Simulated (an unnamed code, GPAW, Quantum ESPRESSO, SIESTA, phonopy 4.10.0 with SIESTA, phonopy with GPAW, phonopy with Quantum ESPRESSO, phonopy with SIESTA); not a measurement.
# BiClO (P4/nmm): frozen phonons in the unit cell, part 3 of 3

Wanted: relaxed cell and Γ modes of BiClO (P4/nmm), from more than one program.

Quantum ESPRESSO 7.5; DFT LDA, scalar-relativistic, plane waves, JTH PAW pseudopotentials (first level; the others are named where they enter).

So far, highest optical zone-centre mode (no LO-TO term) (cm⁻¹): step 5 (force constants by phonopy, Quantum ESPRESSO LDA (own cell)) 477; step 8 (from forces to phonons, GPAW LDA (own cell)) 476.

## (11) Displaced cells, SIESTA LDA DZP (own cell)

Level of this step: DFT LDA, numerical atomic orbitals (DZP), PseudoDojo norm-conserving pseudopotentials converted to PSML (SIESTA).

File forces.py:

```python
import os
import numpy as np
from ase.io import read, write
from ase.units import Rydberg
from ase.calculators.siesta import Siesta
from ase.calculators.siesta.parameters import Species
from glob import glob

def calculator(label):
    return Siesta(label='siesta', directory=label, command='mpirun -n 4 siesta < PREFIX.fdf > PREFIX.out', xc='PW92', basis_set='DZP',
                  energy_shift=0.005 * Rydberg, mesh_cutoff=800 * Rydberg, spin='non-polarized', pseudo_path=os.path.abspath('pseudo'), symlink_pseudos=True,
                  species=[Species(symbol=e, basis_set='DZP', pseudopotential=e + '.psml') for e in ['Bi', 'Cl', 'O']],
                  fdf_arguments={'kgrid.MonkhorstPack': ['6 0 0 0.0', '0 6 0 0.0', '0 0 4 0.0'], 'SCF.DM.Tolerance': 1e-6, 'MaxSCFIterations': 200, 'SCF.MustConverge': True,
                                 'ElectronicTemperature': '0.01 eV', 'SCF.Mixer.Weight': 0.2, 'SCF.Mixer.History': 8, 'Diag.ParallelOverK': True,
                                 'Grid.CellSampling': ['0.5 0.5 0.0', '0.5 0.0 0.5', '0.0 0.5 0.5']})

forces = []
for name in sorted(glob('POSCAR-*')):
    atoms = read(name, format='vasp')
    atoms.calc = calculator(name.replace('POSCAR', 'disp'))
    forces.append(atoms.get_forces())
    print(name, 'energy', round(atoms.get_potential_energy(), 6), 'eV  largest force', round(float(abs(forces[-1]).max()), 5), 'eV/A', flush=True)
np.save('forces.npy', np.array(forces))
```

File POSCAR:

```
Bi Cl O 
 1.0000000000000000
     3.8913034000000000    0.0000000000000000    0.0000000000000000
     0.0000000000000000    3.8913034000000000    0.0000000000000000
     0.0000000000000000    0.0000000000000000    7.0549096000000002
 Bi  Cl  O  
   2   2   2
Direct
  0.5000000000000000  0.0000000000000000  0.3202987999999999
  0.0000000000000000  0.5000000000000000  0.6797012000000000
  0.0000000000000000  0.5000000000000000  0.1414241000000000
  0.5000000000000000  0.0000000000000000  0.8585758999999998
  0.0000000000000000  0.0000000000000000  0.4999999999999999
  0.5000000000000000  0.5000000000000000  0.4999999999999999
```

File displace.py:

```python
import phonopy
from phonopy.interface.calculator import read_crystal_structure, write_supercells_with_displacements

cell, info = read_crystal_structure('POSCAR', interface_mode='vasp')
ph = phonopy.Phonopy(cell, supercell_matrix=[1, 1, 1], primitive_matrix='P')
ph.generate_displacements(distance=0.02)
write_supercells_with_displacements('vasp', ph.supercell, ph.supercells_with_displacements)
ph.save('phonopy_disp.yaml')
print(len(ph.supercells_with_displacements), 'displaced supercells of', len(ph.supercell), 'atoms')
```

Launch:

```console
$ python displace.py
$ python forces.py
```

The program printed:

```text
POSCAR-001 energy -6250.571397 eV  largest force 0.2707 eV/A
POSCAR-002 energy -6250.57143 eV  largest force 0.26538 eV/A
POSCAR-003 energy -6250.573273 eV  largest force 0.06857 eV/A
POSCAR-004 energy -6250.573275 eV  largest force 0.06851 eV/A
POSCAR-005 energy -6250.571839 eV  largest force 0.19868 eV/A
POSCAR-006 energy -6250.571799 eV  largest force 0.20089 eV/A
```

Numbers from this step:

```yaml
net_force_left_over_by_displaced_cell: 1.10e-4, 3.00e-4, 1.10e-4, 7.00e-5, 6.50e-4, 6.40e-4 eV/Å
```

The largest force components lie between 0.069 and 0.27 eV/Å.

## (12) From forces to phonons, SIESTA LDA DZP (own cell)

File phonons.py:

```python
import numpy as np
import phonopy

ph = phonopy.load('phonopy_disp.yaml', produce_fc=False, is_nac=False)
f = np.load('forces.npy')
ph.forces = f - f.mean(axis=1, keepdims=True)
ph.produce_force_constants()
ph.symmetrize_force_constants()
ph.run_qpoints([[0, 0, 0]])
print('THz', np.round(ph.qpoints.frequencies[0], 3))
ph.set_irreps([0, 0, 0], degeneracy_tolerance=0.05)
ph.show_irreps()
```

Launch:

```console
$ python phonons.py
```

The program printed:

```text
THz [-0.     0.     0.     2.428  2.428  3.577  3.577  4.328  4.647  5.048
  5.048  5.993  9.936  9.936 12.408 13.919 13.919 14.425]

-------------------------------
  Irreducible representations
-------------------------------
q-point: [0. 0. 0.]
Point group: 4/mmm
Point group at q-point: 4/mmm

Original rotation matrices:

     1         2         3         4         5         6
 --------  --------  --------  --------  --------  --------
  1  0  0   0 -1  0  -1  0  0   0  1  0   1  0  0   0 -1  0
  0  1  0   1  0  0   0 -1  0  -1  0  0   0 -1  0  -1  0  0
  0  0  1   0  0  1   0  0  1   0  0  1   0  0 -1   0  0 -1

     7         8         9        10        11        12
 --------  --------  --------  --------  --------  --------
[...]
13        14        15        16
 --------  --------  --------  --------
 -1  0  0   0  1  0   1  0  0   0 -1  0
  0  1  0   1  0  0   0 -1  0  -1  0  0
  0  0  1   0  0  1   0  0  1   0  0  1

Transformation matrix:

 1.000  0.000  0.000
 0.000  1.000  0.000
 0.000  0.000  1.000

Rotation matrices after transformation matrix:

[...]
sgv       sgd       sgv       sgd
 --------  --------  --------  --------
 -1  0  0   0  1  0   1  0  0   0 -1  0
  0  1  0   1  0  0   0 -1  0  -1  0  0
  0  0  1   0  0  1   0  0  1   0  0  1

Character table:

  1 (  -0.000): Not found. Try adjusting tolerance value in IRREPS.
    ( 3,   0.0) ( 1,   0.0) ( 1, 180.0) ( 1,   0.0) ( 1, 180.0) ( 1, 180.0)
    ( 1, 180.0) ( 1, 180.0) ( 3, 180.0) ( 1, 180.0) ( 1,   0.0) ( 1, 180.0)
    ( 1,   0.0) ( 1,   0.0) ( 1,   0.0) ( 1,   0.0)

  4 (   2.428): Eg
    ( 2,   0.0) ( 0,   0.0) ( 2, 180.0) ( 0,   0.0) ( 0,   0.0) ( 0,   0.0)
[...]
( 0,   0.0) ( 0,   0.0) ( 0,   0.0) ( 0,   0.0)

  6 (   3.577): Eu
[...]
( 0,   0.0) ( 0,   0.0) ( 0,   0.0) ( 0,   0.0)

  8 (   4.328): A2u
[...]
9 (   4.647): A1g
[...]
10 (   5.048): Eg
[...]
12 (   5.993): A1g
[...]
13 (   9.936): Eu
[...]
15 (  12.408): B1g
[...]
16 (  13.919): Eg
[...]
( 0,   0.0) ( 0,   0.0) ( 0,   0.0) ( 0,   0.0)

 18 (  14.425): A2u
    ( 1,   0.0) ( 1,   0.0) ( 1,   0.0) ( 1,   0.0) ( 1, 180.0) ( 1, 180.0)
    ( 1, 180.0) ( 1, 180.0) ( 1, 180.0) ( 1, 180.0) ( 1, 180.0) ( 1, 180.0)
    ( 1,   0.0) ( 1,   0.0) ( 1,   0.0) ( 1,   0.0)
```

Worked out from the results:

- highest optical zone-centre mode (no LO-TO term): 481.2 cm⁻¹
- lowest optical zone-centre mode: 81 cm⁻¹

No LO-TO term; unit eigenvectors of the mass-weighted matrix. The modes at Γ (shares of kinetic energy by element, %):

```
mode  frequency (cm⁻¹)  Bi %  Cl %  O %
   1               0.0    80    14    6
   2               0.0    80    14    6
   3               0.0    80    14    6
   4              81.0    98     1    0
   5              81.0    98     1    0
   6             119.3    16    83    1
   7             119.3    16    83    1
   8             144.3    16    84    0
   9             155.0    82    18    0
  10             168.4     1    99    0
  11             168.4     1    99    0
  12             199.9    18    82    0
  13             331.4     4     3   93
  14             331.4     4     3   93
  15             413.9     0     0  100
  16             464.3     0     0  100
  17             464.3     0     0  100
  18             481.2     4     2   93
```

The highest optical mode goes from 477 cm⁻¹ in the first level to 481 cm⁻¹, in a cell 0.9 % larger.

## (13) Side by side: Quantum ESPRESSO LDA JTH PAW 50 (own cell) and SIESTA LDA DZP (own cell)

Modes are paired by rank here, not by symmetry.

Worked out from the results:

```yaml
root_mean_square_difference: 14.89 cm⁻¹
largest_difference: 30.24 cm⁻¹
```

The 12 of 15 modes that differ most. Frequencies side by side:

```
q (reciprocal lattice)  mode  Quantum ESPRESSO LDA JTH PAW 50 (own cell) (cm⁻¹)  SIESTA LDA DZP (own cell) (cm⁻¹)
                 0 0 0     4                                              76.02                                81
                 0 0 0     5                                              76.02                                81
                 0 0 0     6                                              102.2                             119.3
                 0 0 0     7                                              102.2                             119.3
                 0 0 0     8                                              133.9                             144.3
                 0 0 0    10                                              157.8                             168.4
                 0 0 0    11                                              157.8                             168.4
                 0 0 0    13                                              301.2                             331.4
                 0 0 0    14                                              301.2                             331.4
                 0 0 0    15                                              403.1                             413.9
                 0 0 0    16                                              450.7                             464.3
                 0 0 0    17                                              450.7                             464.3
```

The largest difference on the solved modes is 30.2 cm⁻¹, 6.3 % of the first level's highest frequency, between 301 and 331 cm⁻¹ as paired by rank.

## (14) All levels side by side

Results are set side by side.

Optical modes at the zone centre, no LO-TO term. Levels:

```
                                     level  volume (Å³/atom)  highest (cm⁻¹)  median (cm⁻¹)  lowest optical (cm⁻¹)  imaginary modes
Quantum ESPRESSO LDA JTH PAW 50 (own cell)             17.65           476.6          157.8                     76                0
                   GPAW LDA 650 (own cell)             17.67           476.1          156.4                   74.4                0
                 SIESTA LDA DZP (own cell)              17.8           481.2          168.4                     81                0
```

The highest mode spans 476.1 to 481.2 cm⁻¹ over the rows.

## (15) What came out

```json
{
 "space group after relaxation": "P4/nmm",
 "highest and lowest optical mode, Quantum ESPRESSO LDA JTH PAW 50 (own cell)": "477 and 76 cm⁻¹",
 "highest and lowest optical mode, GPAW LDA 650 (own cell)": "476 and 74 cm⁻¹",
 "highest and lowest optical mode, SIESTA LDA DZP (own cell)": "481 and 81 cm⁻¹",
 "highest optical zone-centre mode (no LO-TO term) (first level)": "476.6 cm⁻¹"
}
```

With Quantum ESPRESSO LDA the optical modes of BiClO at the zone centre run from 76 to 477 cm⁻¹, so it is stable at Γ. Without the LO-TO term the highest polar mode is the transverse one. Each in its own relaxed cell, GPAW LDA 650 misses Quantum ESPRESSO LDA JTH PAW 50 by 0.42 %, and SIESTA LDA DZP, the farthest, misses it by 3.1 % of its highest frequency (root mean square). GPAW LDA 650 (own cell) and SIESTA LDA DZP (own cell) stand 3.5 % apart by the same measure. Where modes are paired by rank, a crossing of modes can hide larger changes than these shares show. No row of the table has an imaginary mode at the zone centre; other wavevectors were not solved. No LO-TO term was added to the displaced-cell results, so polar modes near Γ lack their splitting. These are harmonic frequencies at zero temperature: anharmonic shifts and linewidths and thermal expansion are left out. Spin-orbit coupling is left out, which can matter for the heavy elements here. The unnamed code's run uses PAW files made for PBE under another functional.

[Host names and launcher messages were left out of these logs when they were recorded.]

[Logs are printed without paths, hosts, clocks, repeated set-up lines and the standing remarks that a program may print on its own settings, such as how far it seeks lower states.]

[Hosts, paths, dates, database ids (printed as entryN), source tags and the programs' standing remarks are cut or masked in the printed files.]
